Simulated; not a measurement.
**SiO2 (P3_221): O_i (6-fold void), q = 0**

Wanted: the geometry of O_i (6-fold void) at charge 0 in SiO2 (P3_221), and the states that it brings. We take a cell of 72 host atoms with 1 O put in.

Method: plane-wave PAW DFT, PBEsol; relaxation and single points of a defect supercell.

## 1. The starting structure

The cell holds 73 atoms: 24 Si and 49 O. Cell: a = 9.896 Å, b = 9.896 Å, c = 10.882 Å, α = 90.0°, β = 90.0°, γ = 120.0°. It derives from SiO2 (space group P3_221). Nearest the centre at fractional (0.463, 0.173, 0.405): O73 at 0.00 Å, O9 at 2.18 Å, Si3 at 2.18 Å, O17 at 2.19 Å, O40 at 2.19 Å, O23 at 2.19 Å, O7 at 2.37 Å, O43 at 2.63 Å.

Known beforehand: the electronic dielectric constant, (2.49, 2.49, 2.52), and the static one, (4.63, 4.63, 4.85), from a response run on this crystal (DFPT, PBEsol) at that run's own cell.

The cell's shortest repeat is 9.9 Å.

## 2. Geometry, PBEsol

Each atom starts 0.05 Å or so off its site in a random direction. Forces are taken at one point at (¼, ¼, ¼).

q0.relax/input.yaml reads:

```yaml
crystal:
  lattice:
    - [9.89647401, 0.0, 0.0]
    - [-4.94823701, 8.5705979, 0.0]
    - [0.0, 0.0, 10.88248217]
  atoms:
    - { symbol: Si, position: [0.0, 0.23513139, 0.16666667] }
    - { symbol: Si, position: [0.26486861, 0.26486861, 0.0] }
    - { symbol: Si, position: [0.23513139, 0.0, 0.33333333] }
    - { symbol: O, position: [0.07267881, 0.36643258, 0.27399048] }
    - { symbol: O, position: [0.29375378, 0.42732119, 0.44065715] }
    - { symbol: O, position: [0.13356742, 0.20624622, 0.10732382] }
    - { symbol: O, position: [0.20624622, 0.13356742, 0.39267618] }
    - { symbol: O, position: [0.42732119, 0.29375378, 0.05934285] }
    - { symbol: O, position: [0.36643258, 0.07267881, 0.22600952] }
    - { symbol: Si, position: [0.0, 0.23513139, 0.66666667] }
    - { symbol: Si, position: [0.26486861, 0.26486861, 0.5] }
    - { symbol: Si, position: [0.23513139, 0.0, 0.83333333] }
    - { symbol: O, position: [0.07267881, 0.36643258, 0.77399048] }
    - { symbol: O, position: [0.29375378, 0.42732119, 0.94065715] }
    - { symbol: O, position: [0.13356742, 0.20624622, 0.60732382] }
    - { symbol: O, position: [0.20624622, 0.13356742, 0.89267618] }
    - { symbol: O, position: [0.42732119, 0.29375378, 0.55934285] }
    - { symbol: O, position: [0.36643258, 0.07267881, 0.72600952] }
    - { symbol: Si, position: [0.0, 0.73513139, 0.16666667] }
    - { symbol: Si, position: [0.26486861, 0.76486861, 0.0] }
    - { symbol: Si, position: [0.23513139, 0.5, 0.33333333] }
    - { symbol: O, position: [0.07267881, 0.86643258, 0.27399048] }
    - { symbol: O, position: [0.29375378, 0.92732119, 0.44065715] }
    - { symbol: O, position: [0.13356742, 0.70624622, 0.10732382] }
    - { symbol: O, position: [0.20624622, 0.63356742, 0.39267618] }
    - { symbol: O, position: [0.42732119, 0.79375378, 0.05934285] }
    - { symbol: O, position: [0.36643258, 0.57267881, 0.22600952] }
    - { symbol: Si, position: [0.0, 0.73513139, 0.66666667] }
    - { symbol: Si, position: [0.26486861, 0.76486861, 0.5] }
    - { symbol: Si, position: [0.23513139, 0.5, 0.83333333] }
    - { symbol: O, position: [0.07267881, 0.86643258, 0.77399048] }
    - { symbol: O, position: [0.29375378, 0.92732119, 0.94065715] }
    - { symbol: O, position: [0.13356742, 0.70624622, 0.60732382] }
    - { symbol: O, position: [0.20624622, 0.63356742, 0.89267618] }
    - { symbol: O, position: [0.42732119, 0.79375378, 0.55934285] }
    - { symbol: O, position: [0.36643258, 0.57267881, 0.72600952] }
    - { symbol: Si, position: [0.5, 0.23513139, 0.16666667] }
    - { symbol: Si, position: [0.76486861, 0.26486861, 0.0] }
    - { symbol: Si, position: [0.73513139, 0.0, 0.33333333] }
    - { symbol: O, position: [0.57267881, 0.36643258, 0.27399048] }
    - { symbol: O, position: [0.79375378, 0.42732119, 0.44065715] }
    - { symbol: O, position: [0.63356742, 0.20624622, 0.10732382] }
    - { symbol: O, position: [0.70624622, 0.13356742, 0.39267618] }
    - { symbol: O, position: [0.92732119, 0.29375378, 0.05934285] }
    - { symbol: O, position: [0.86643258, 0.07267881, 0.22600952] }
    - { symbol: Si, position: [0.5, 0.23513139, 0.66666667] }
    - { symbol: Si, position: [0.76486861, 0.26486861, 0.5] }
    - { symbol: Si, position: [0.73513139, 0.0, 0.83333333] }
    - { symbol: O, position: [0.57267881, 0.36643258, 0.77399048] }
    - { symbol: O, position: [0.79375378, 0.42732119, 0.94065715] }
    - { symbol: O, position: [0.63356742, 0.20624622, 0.60732382] }
    - { symbol: O, position: [0.70624622, 0.13356742, 0.89267618] }
    - { symbol: O, position: [0.92732119, 0.29375378, 0.55934285] }
    - { symbol: O, position: [0.86643258, 0.07267881, 0.72600952] }
    - { symbol: Si, position: [0.5, 0.73513139, 0.16666667] }
    - { symbol: Si, position: [0.76486861, 0.76486861, 0.0] }
    - { symbol: Si, position: [0.73513139, 0.5, 0.33333333] }
    - { symbol: O, position: [0.57267881, 0.86643258, 0.27399048] }
    - { symbol: O, position: [0.79375378, 0.92732119, 0.44065715] }
    - { symbol: O, position: [0.63356742, 0.70624622, 0.10732382] }
    - { symbol: O, position: [0.70624622, 0.63356742, 0.39267618] }
    - { symbol: O, position: [0.92732119, 0.79375378, 0.05934285] }
    - { symbol: O, position: [0.86643258, 0.57267881, 0.22600952] }
    - { symbol: Si, position: [0.5, 0.73513139, 0.66666667] }
    - { symbol: Si, position: [0.76486861, 0.76486861, 0.5] }
    - { symbol: Si, position: [0.73513139, 0.5, 0.83333333] }
    - { symbol: O, position: [0.57267881, 0.86643258, 0.77399048] }
    - { symbol: O, position: [0.79375378, 0.92732119, 0.94065715] }
    - { symbol: O, position: [0.63356742, 0.70624622, 0.60732382] }
    - { symbol: O, position: [0.70624622, 0.63356742, 0.89267618] }
    - { symbol: O, position: [0.92732119, 0.79375378, 0.55934285] }
    - { symbol: O, position: [0.86643258, 0.57267881, 0.72600952] }
    - { symbol: O, position: [0.462931, 0.173328, 0.405135] }
  host:
    repeats: [2, 2, 2]
    atoms:
      - { symbol: Si, position: [0.0, 0.47026278, 0.33333333] }
      - { symbol: Si, position: [0.52973722, 0.52973722, 0.0] }
      # ... 7 more atoms of the perfect host
basis:
  ecutwfc: 420
  xc_grid: 2
hamiltonian:
  xc: pbesol
  pseudopotentials: { kind: paw, paw: { folder: soft_1 }, xc_functional: pbe }
kpoints:
  mp_grid: { grid: [1, 1, 1], shift: [0.25, 0.25, 0.25] }
scf:
  occupations: { method: fixed }
  max_iter: 100
output:
  forces: true
  charged_corrections:
    epsilon: [2.49, 2.49, 2.52]
    static_epsilon: [4.63, 4.63, 4.85]
    defect_position: [0.462931, 0.173328, 0.405135]
relax:
  f_tol: 0.02
  max_steps: 80
  random_displacement: { amplitude: 0.05, seed: 2745 }
checkpoint:
  write: "../q0.relax.run"
  compress: false
  write_wavefunctions: true
  write_every: 100000
```

Started as:

```bash
$ dft run input.yaml --threads 4 --pin off --max-ram 7536MiB --backend cpu --events-out ev --progress --plain --runs-dir out
```

Numbers of over 12 decimals in the logs are rounded to 6 here.

What it wrote:

```text
[... repeated set-up lines and file paths are left out, and long positions are rounded to six places ...]
Engine: dft, aarch64-unknown-linux-gnu
Pseudopotentials: kind: paw
Pseudopotential: Si, paw, valence charge 4, recommended cutoff 420 eV (normal), soft_1/Si.paw
Pseudopotential: O, paw, valence charge 6, recommended cutoff 420 eV (normal), soft_1/O.paw
Functional definition: PBEsol
  exchange = pbesol_x
  correlation = pbesol_c
Crystal: 73 atoms, lattice volume = 923.038 Å³
Basis set: ecut = 420 eV, 18049 PW (Γ), exchange–correlation on 144×144×150 points (8 copies of the dense FFT grid, shifted against one another)
Bands: 268, of which v1, the nominal top of the filled ones, is band 195 counted from 1 (194 counted from 0)
Symmetry: 1 space group operations
k-points: 1
Non-local potential: Si, projectors of the file, l = 0: 2, l = 1: 2, l = 2: 1
Non-local potential: O, projectors of the file, l = 0: 2, l = 1: 2, l = 2: 1
PAW form: soft (Blöchl's): semilocal exchange-correlation on the pseudo side does not see the compensation charge
PAW frozen core: Si, regenerated for the run's functional, and the local potential with it (the file was generated under x = pbe(κ = 0.804, μ = 0.219515), c = pbe(β = 0.066725))
PAW frozen core: O, regenerated for the run's functional, and the local potential with it (the file was generated under x = pbe(κ = 0.804, μ = 0.219515), c = pbe(β = 0.066725))
PAW one-centre angular grid: Si, 110 points (default); XC on 64 Gauss nodes
PAW one-centre angular grid: O, 110 points (default); XC on 64 Gauss nodes
Initial density: superposition of atomic densities (chi_scale 0.1, normalization cell, long waves kept (reshape's long-wave potential 0.20 eV rms))
Initial wavefunctions: pseudopotential atomic-orbital guess
Functional: x = pbesol(κ = 0.804, μ = 0.123457), c = pbesol(β = 0.046)
SCF iter   1: F=—  HF=-42505.375510 eV  |F-HF|=—  |Δ(HF+E_count)|=         —  Δρ=1.27e-1  dr2=1.31e2  ethr=3.10e-3  ⟨swp⟩=5.0  Hψ=872  notcnv=0  defer=68
preconditioner: auto → Resta (q_TF=auto, 2.363 Å⁻¹)  ε∞=2.8  [insulator: Δε(μ)=0.041 eV  Ē_g=17.747 eV  n_scr=212 (ndim 8)  ℏωp=24.1 eV  f_vac=0.006  ε∞_Penn≈2.8]
SCF iter   2: F=—  HF=-42470.915338 eV  |F-HF|=—  |Δ(HF+E_count)|=    3.45e1  Δρ=5.56e-2  dr2=1.19e1  ethr=3.10e-3  ⟨swp⟩=4.0  Hψ=625  notcnv=0  defer=71
SCF iter   3: F=—  HF=-42470.221953 eV  |F-HF|=—  |Δ(HF+E_count)|=   6.93e-1  Δρ=3.63e-2  dr2=6.34e0  ethr=3.04e-3  ⟨swp⟩=3.0  Hψ=426  notcnv=0  defer=71
SCF iter   4: F=—  HF=-42469.662253 eV  |F-HF|=—  |Δ(HF+E_count)|=   5.60e-1  Δρ=3.28e-2  dr2=4.67e0  ethr=1.63e-3  ⟨swp⟩=2.0  Hψ=425  notcnv=0  defer=71
SCF iter   5: F=—  HF=-42469.335840 eV  |F-HF|=—  |Δ(HF+E_count)|=   3.26e-1  Δρ=2.23e-2  dr2=1.53e0  ethr=1.20e-3  ⟨swp⟩=3.0  Hψ=349  notcnv=0  defer=70
SCF iter   6: F=—  HF=-42469.340664 eV  |F-HF|=—  |Δ(HF+E_count)|=   4.82e-3  Δρ=2.07e-2  dr2=1.39e0  ethr=3.93e-4  ⟨swp⟩=2.0  Hψ=277  notcnv=0  defer=70
SCF iter   7: F=—  HF=-42469.253195 eV  |F-HF|=—  |Δ(HF+E_count)|=   8.75e-2  Δρ=2.33e-2  dr2=1.63e0  ethr=3.56e-4  ⟨swp⟩=2.0  Hψ=203  notcnv=0  defer=68
SCF iter   8: F=—  HF=-42469.289713 eV  |F-HF|=—  |Δ(HF+E_count)|=   3.65e-2  Δρ=1.92e-2  dr2=1.13e0  ethr=3.56e-4  ⟨swp⟩=2.0  Hψ=277  notcnv=0  defer=68
SCF iter   9: F=—  HF=-42469.277871 eV  |F-HF|=—  |Δ(HF+E_count)|=   1.18e-2  Δρ=1.86e-2  dr2=1.04e0  ethr=2.90e-4  ⟨swp⟩=1.0  Hψ=200  notcnv=0  defer=68
SCF iter  10: F=—  HF=-42469.291525 eV  |F-HF|=—  |Δ(HF+E_count)|=   1.37e-2  Δρ=2.47e-2  dr2=1.81e0  ethr=2.67e-4  ⟨swp⟩=2.0  Hψ=201  notcnv=0  defer=68
SCF iter  11: F=—  HF=-42469.274863 eV  |F-HF|=—  |Δ(HF+E_count)|=   1.67e-2  Δρ=2.51e-2  dr2=2.07e0  ethr=2.67e-4  ⟨swp⟩=1.0  Hψ=200  notcnv=0  defer=68
SCF iter  12: F=—  HF=-42469.302462 eV  |F-HF|=—  |Δ(HF+E_count)|=   2.76e-2  Δρ=1.85e-2  dr2=1.13e0  ethr=2.67e-4  ⟨swp⟩=1.0  Hψ=200  notcnv=0  defer=68
SCF iter  13: F=—  HF=-42469.292916 eV  |F-HF|=—  |Δ(HF+E_count)|=   9.55e-3  Δρ=1.81e-2  dr2=1.11e0  ethr=2.67e-4  ⟨swp⟩=1.0  Hψ=200  notcnv=0  defer=68
SCF iter  14: F=—  HF=-42469.273897 eV  |F-HF|=—  |Δ(HF+E_count)|=   1.90e-2  Δρ=2.10e-2  dr2=1.14e0  ethr=2.67e-4  ⟨swp⟩=1.0  Hψ=200  notcnv=0  defer=68
SCF iter  15: F=—  HF=-42469.271633 eV  |F-HF|=—  |Δ(HF+E_count)|=   2.26e-3  Δρ=1.69e-2  dr2=9.71e-1  ethr=2.67e-4  ⟨swp⟩=1.0  Hψ=200  notcnv=0  defer=68
SCF iter  16: F=—  HF=-42469.269203 eV  |F-HF|=—  |Δ(HF+E_count)|=   2.43e-3  Δρ=1.84e-2  dr2=1.16e0  ethr=2.49e-4  ⟨swp⟩=1.0  Hψ=200  notcnv=0  defer=68
SCF iter  17: F=—  HF=-42469.270334 eV  |F-HF|=—  |Δ(HF+E_count)|=   1.13e-3  Δρ=1.61e-2  dr2=8.86e-1  ethr=2.49e-4  ⟨swp⟩=1.0  Hψ=200  notcnv=0  defer=68
SCF iter  18: F=—  HF=-42469.271307 eV  |F-HF|=—  |Δ(HF+E_count)|=   9.73e-4  Δρ=2.40e-2  dr2=1.96e0  ethr=2.27e-4  ⟨swp⟩=1.0  Hψ=200  notcnv=0  defer=68
SCF iter  19: F=—  HF=-42469.270114 eV  |F-HF|=—  |Δ(HF+E_count)|=   1.19e-3  Δρ=1.60e-2  dr2=8.65e-1  ethr=2.27e-4  ⟨swp⟩=1.0  Hψ=200  notcnv=0  defer=68
SCF iter  20: F=—  HF=-42469.268608 eV  |F-HF|=—  |Δ(HF+E_count)|=   1.51e-3  Δρ=1.01e-2  dr2=3.05e-1  ethr=2.22e-4  ⟨swp⟩=1.0  Hψ=200  notcnv=0  defer=68
SCF iter  21: F=—  HF=-42469.268484 eV  |F-HF|=—  |Δ(HF+E_count)|=   1.24e-4  Δρ=6.18e-3  dr2=1.30e-1  ethr=7.83e-5  ⟨swp⟩=1.0  Hψ=200  notcnv=0  defer=68
SCF iter  22: F=—  HF=-42469.268508 eV  |F-HF|=—  |Δ(HF+E_count)|=   2.46e-5  Δρ=6.96e-3  dr2=1.50e-1  ethr=3.35e-5  ⟨swp⟩=1.0  Hψ=200  notcnv=0  defer=68
SCF iter  23: F=—  HF=-42469.268469 eV  |F-HF|=—  |Δ(HF+E_count)|=   3.96e-5  Δρ=5.07e-3  dr2=8.72e-2  ethr=3.35e-5  ⟨swp⟩=1.0  Hψ=200  notcnv=0  defer=68
SCF iter  24: F=—  HF=-42469.268438 eV  |F-HF|=—  |Δ(HF+E_count)|=   3.04e-5  Δρ=3.23e-3  dr2=3.52e-2  ethr=2.24e-5  ⟨swp⟩=1.0  Hψ=200  notcnv=0  defer=68
SCF iter  25: F=—  HF=-42469.268420 eV  |F-HF|=—  |Δ(HF+E_count)|=   1.86e-5  Δρ=1.43e-3  dr2=6.78e-3  ethr=9.02e-6  ⟨swp⟩=1.0  Hψ=200  notcnv=0  defer=68
SCF iter  26: F=—  HF=-42469.267521 eV  |F-HF|=—  |Δ(HF+E_count)|=   8.99e-4  Δρ=8.02e-4  dr2=2.19e-3  ethr=1.74e-6  ⟨swp⟩=1.0  Hψ=200  notcnv=0  defer=68
SCF iter  27: F=—  HF=-42469.267520 eV  |F-HF|=—  |Δ(HF+E_count)|=   5.85e-7  Δρ=8.63e-5  dr2=2.26e-5  ethr=5.61e-7  ⟨swp⟩=1.0  Hψ=200  notcnv=0  defer=68
SCF iter  28: F=-42469.267516 eV  HF=-42469.267520 eV  |F-HF|=4.84e-6  |Δ(HF+E_count)|=   5.10e-9  Δρ=6.06e-5  dr2=9.39e-6  ethr=2.56e-9  ⟨swp⟩=3.0  Hψ=611  notcnv=0
SCF 1 converged in 28 iterations: F = -42469.267516 eV  dr2 = 9.39e-6
  greatest PAW one-centre occupation: 0.891 electrons in one spin orbital (limit 2), on the O atom at site 72 (counted from 0), in its partial waves of l = 0
[...]
relax step  11: F+E_penalty+E_count = -42474.10330915 eV  Δ(F+E_penalty+E_count) = -1.489e-2 eV  max|allowed force component| = 1.339e-1 eV/Å  Δτ_max = 0.0296 Å  (5 SCF iters, dr2 threshold 4.40e-5 eV, accepted)
relax step  12: F+E_penalty+E_count = -42474.11591633 eV  Δ(F+E_penalty+E_count) = -1.261e-2 eV  max|allowed force component| = 2.796e-1 eV/Å  Δτ_max = 0.0963 Å  (6 SCF iters, dr2 threshold 3.17e-6 eV, accepted)
relax step  13: F+E_penalty+E_count = -42474.18736707 eV  Δ(F+E_penalty+E_count) = -7.145e-2 eV  max|allowed force component| = 4.440e-1 eV/Å  Δτ_max = 0.1956 Å  (7 SCF iters, dr2 threshold 1.38e-5 eV, accepted)
relax step  14: F+E_penalty+E_count = -42474.31499057 eV  Δ(F+E_penalty+E_count) = -1.276e-1 eV  max|allowed force component| = 3.983e-1 eV/Å  Δτ_max = 0.1982 Å  (6 SCF iters, dr2 threshold 1.00e-4 eV, accepted)
relax step  15: F+E_penalty+E_count = -42474.44019788 eV  Δ(F+E_penalty+E_count) = -1.252e-1 eV  max|allowed force component| = 3.915e-1 eV/Å  Δτ_max = 0.1950 Å  (6 SCF iters, dr2 threshold 1.00e-4 eV, accepted)
relax step  16: F+E_penalty+E_count = -42474.56469294 eV  Δ(F+E_penalty+E_count) = -1.245e-1 eV  max|allowed force component| = 1.880e0 eV/Å  Δτ_max = 0.2000 Å  (7 SCF iters, dr2 threshold 1.00e-4 eV, accepted)
relax step  17: F+E_penalty+E_count = -42474.63230679 eV  Δ(F+E_penalty+E_count) = -6.761e-2 eV  max|allowed force component| = 8.242e-1 eV/Å  Δτ_max = 0.1032 Å  (6 SCF iters, dr2 threshold 1.00e-4 eV, accepted)
relax step  18: F+E_penalty+E_count = -42474.78311049 eV  Δ(F+E_penalty+E_count) = -1.508e-1 eV  max|allowed force component| = 1.075e0 eV/Å  Δτ_max = 0.2000 Å  (6 SCF iters, dr2 threshold 1.00e-4 eV, accepted)
relax step  19: F+E_penalty+E_count = -42475.01131136 eV  Δ(F+E_penalty+E_count) = -2.282e-1 eV  max|allowed force component| = 1.375e0 eV/Å  Δτ_max = 0.2000 Å  (6 SCF iters, dr2 threshold 1.00e-4 eV, accepted)
relax step  20: F+E_penalty+E_count = -42475.00472758 eV  Δ(F+E_penalty+E_count) = +6.584e-3 eV  max|allowed force component| = 1.653e0 eV/Å  Δτ_max = 0.1936 Å  (6 SCF iters, dr2 threshold 1.00e-4 eV, rejected (line search))
relax step  21: F+E_penalty+E_count = -42475.17443059 eV  Δ(F+E_penalty+E_count) = -1.631e-1 eV  max|allowed force component| = 1.063e0 eV/Å  Δτ_max = 0.0968 Å  (9 SCF iters, accepted)
relax step  22: F+E_penalty+E_count = -42475.28383038 eV  Δ(F+E_penalty+E_count) = -1.094e-1 eV  max|allowed force component| = 5.099e-1 eV/Å  Δτ_max = 0.1000 Å  (5 SCF iters, dr2 threshold 1.00e-4 eV, accepted)
relax step  23: F+E_penalty+E_count = -42475.34014763 eV  Δ(F+E_penalty+E_count) = -5.632e-2 eV  max|allowed force component| = 1.469e-1 eV/Å  Δτ_max = 0.1500 Å  (6 SCF iters, dr2 threshold 5.98e-5 eV, accepted)
relax step  24: F+E_penalty+E_count = -42475.34314791 eV  Δ(F+E_penalty+E_count) = -3.000e-3 eV  max|allowed force component| = 1.289e-1 eV/Å  Δτ_max = 0.0346 Å  (7 SCF iters, dr2 threshold 1.79e-6 eV, accepted)
relax step  25: F+E_penalty+E_count = -42475.34443030 eV  Δ(F+E_penalty+E_count) = -1.282e-3 eV  max|allowed force component| = 3.971e-2 eV/Å  Δτ_max = 0.0244 Å  (6 SCF iters, dr2 threshold 1.38e-6 eV, accepted)
SCF iter   1: F=—  HF=-42475.345736 eV  |F-HF|=—  |Δ(HF+E_count)|=         —  Δρ=3.58e-4  dr2=4.70e-4  ethr=1.62e-6  ⟨swp⟩=5.0  Hψ=532  notcnv=0  defer=71
SCF iter   2: F=—  HF=-42475.345629 eV  |F-HF|=—  |Δ(HF+E_count)|=   1.07e-4  Δρ=1.85e-4  dr2=1.34e-4  ethr=1.20e-7  ⟨swp⟩=2.0  Hψ=471  notcnv=0  defer=66
SCF iter   3: F=—  HF=-42475.345616 eV  |F-HF|=—  |Δ(HF+E_count)|=   1.24e-5  Δρ=9.06e-5  dr2=5.68e-5  ethr=3.43e-8  ⟨swp⟩=3.0  Hψ=398  notcnv=0  defer=66
SCF iter   4: F=—  HF=-42475.344594 eV  |F-HF|=—  |Δ(HF+E_count)|=   1.02e-3  Δρ=1.58e-5  dr2=1.33e-6  ethr=1.46e-8  ⟨swp⟩=3.0  Hψ=398  notcnv=0  defer=66
SCF iter   5: F=—  HF=-42475.344594 eV  |F-HF|=—  |Δ(HF+E_count)|=   2.85e-7  Δρ=9.28e-6  dr2=5.91e-7  ethr=3.40e-10  ⟨swp⟩=3.0  Hψ=398  notcnv=0  defer=66
SCF iter   6: F=-42475.344594 eV  HF=-42475.344594 eV  |F-HF|=1.89e-8  |Δ(HF+E_count)|=   9.15e-8  Δρ=1.66e-6  dr2=3.01e-8  ethr=2.56e-11  ⟨swp⟩=4.0  Hψ=1003  notcnv=0
SCF 26 converged in 6 iterations: F = -42475.344594 eV  dr2 = 3.01e-8
relax step  26: F+E_penalty+E_count = -42475.34459438 eV  Δ(F+E_penalty+E_count) = -1.641e-4 eV  max|allowed force component| = 1.105e-2 eV/Å  Δτ_max = 0.0047 Å  (6 SCF iters, accepted)
NSCF: frozen V_eff on 1 k-points
the band table was solved once a step of the walk had ended and its energy, with any forces and stress, was formed, with the checks that follow a solve (1425 applications of the Hamiltonian). They found nothing against the state; [...]
SCF converged after 6 iterations
Free energy (F): -42475.344594 eV
Harris-Foulkes:  -42475.344594 eV  (|F-HF|=1.89e-8)
Internal energy: -42475.344594 eV  (E = F + TS)
E sigma→0 (E₀):  -42475.344594 eV
Fermi energy:    3.144466 eV
--- Per-component energies (eV) ---
  E_band       = -1730.221615
  E_kinetic    = 9460.192458
  E_local      = -23790.250928  (includes V_loc(G=0)·N_el)
  E_nonlocal   = 3113.522173
  E_hartree    = 8668.581523
  E_xc         = -4830.418119
  E_vxc        = -5623.897186  (∫ρ·V_xc dr)
  E_paw        = -19690.237537  (= ΣΔE_a)
  E_vpaw       = -2226.992297  (= ΣTr[D̂ρ^β])
  E_aug_tail   = 0.040738  (compensation charges beyond the density's cutoff)
  E_ewald      = -15409.261467
  E_core_change = 2.486565  (= ΣΔE_core)
  E_smearing   = -0.000000  (= −TS)
  E_closure    = -0.000000  (closes the sum)
  Σ components = -42475.344594   (vs F -42475.344594, Δ=0.00e0)
--- Forces (eV/Å), atoms counted from 1 ---
  atom   1  Si     0.00028493     0.00104511     0.00203676
  atom   2  Si    -0.00024330     0.00132161    -0.00082274
  atom   3  Si     0.00564063    -0.00929132    -0.00192799
  [... 3 atoms left out ...]
  atom   7  O     -0.00120432     0.00309724     0.00247776
  [... 1 atom left out ...]
  atom   9  O     -0.00073394    -0.00011407     0.00121460
  [... 7 atoms left out ...]
  atom  17  O     -0.00243321     0.00243763     0.00173925
  [... 5 atoms left out ...]
  atom  23  O     -0.00227145     0.00274369    -0.00284333
  [... 13 atoms left out ...]
  atom  37  Si    -0.00038630     0.00191003     0.00243209
  [... 2 atoms left out ...]
  atom  40  O     -0.00208425    -0.00299140    -0.00085317
  [... 2 atoms left out ...]
  atom  43  O      0.00101980    -0.00280655    -0.00216058
  [... 7 atoms left out ...]
  atom  51  O      0.00278229     0.00092166    -0.00122997
  [... 21 atoms left out ...]
  atom  73  O      0.00975483    -0.00184202     0.00037448
  max |Σ_I F_I| component: 5.00e-5 eV/Å
--- Band table (eV) ---
  k-point 0: bands = ["-18.4150", "-16.7538", "-16.6147", "-16.5704", [... 260 left out ...] "14.0372", "14.1140", "14.1391", "14.1885"]
--- Relaxed structure (26 steps of the walk, 25 accepted, 0 SCFs on fresh bases) ---
  F+E_penalty+E_count = -42475.34459438 eV   max|allowed force component| = 1.105e-2 eV/Å
  atoms:
    - { symbol: Si, position: [0.003344, 0.231769, 0.165224] }
    - { symbol: Si, position: [0.267152, 0.264039, -0.002803] }
    - { symbol: Si, position: [0.229025, -0.003283, 0.324766] }
    [... 3 atoms left out ...]
    - { symbol: O, position: [0.182317, 0.125290, 0.370394] }
    [... 1 atom left out ...]
    - { symbol: O, position: [0.365654, 0.069608, 0.221225] }
    [... 7 atoms left out ...]
    - { symbol: O, position: [0.483305, 0.359889, 0.609894] }
    [... 5 atoms left out ...]
    - { symbol: O, position: [0.285417, 0.930013, 0.438467] }
    [... 13 atoms left out ...]
    - { symbol: Si, position: [0.501211, 0.231415, 0.161372] }
    [... 2 atoms left out ...]
    - { symbol: O, position: [0.572830, 0.362725, 0.267947] }
    [... 2 atoms left out ...]
    - { symbol: O, position: [0.704974, 0.128524, 0.392738] }
    [... 7 atoms left out ...]
    - { symbol: O, position: [0.640152, 0.201942, 0.611653] }
    [... 21 atoms left out ...]
    - { symbol: O, position: [0.415227, 0.260956, 0.501039] }
```

Elapsed: 5.4 min, on 4 threads of Arm Neoverse V1, shared host; peak memory 1.6 GiB.

(Continued in part 2 of 2.)

[Logs are printed without paths, hosts, clocks, repeated set-up lines and the standing remarks that a program may print on its own settings, such as how far it seeks lower states.]

[Hosts, paths, dates, database ids (printed as entryN), source tags and the programs' standing remarks are cut or masked in the printed files.]

[A defect's name tells the site on which it was built; relaxed atoms can leave that site.]

[For some hosts the program warned that the k-mesh of the response run may be too coarse for force constants and the static dielectric constant; such warnings are not shown here.]
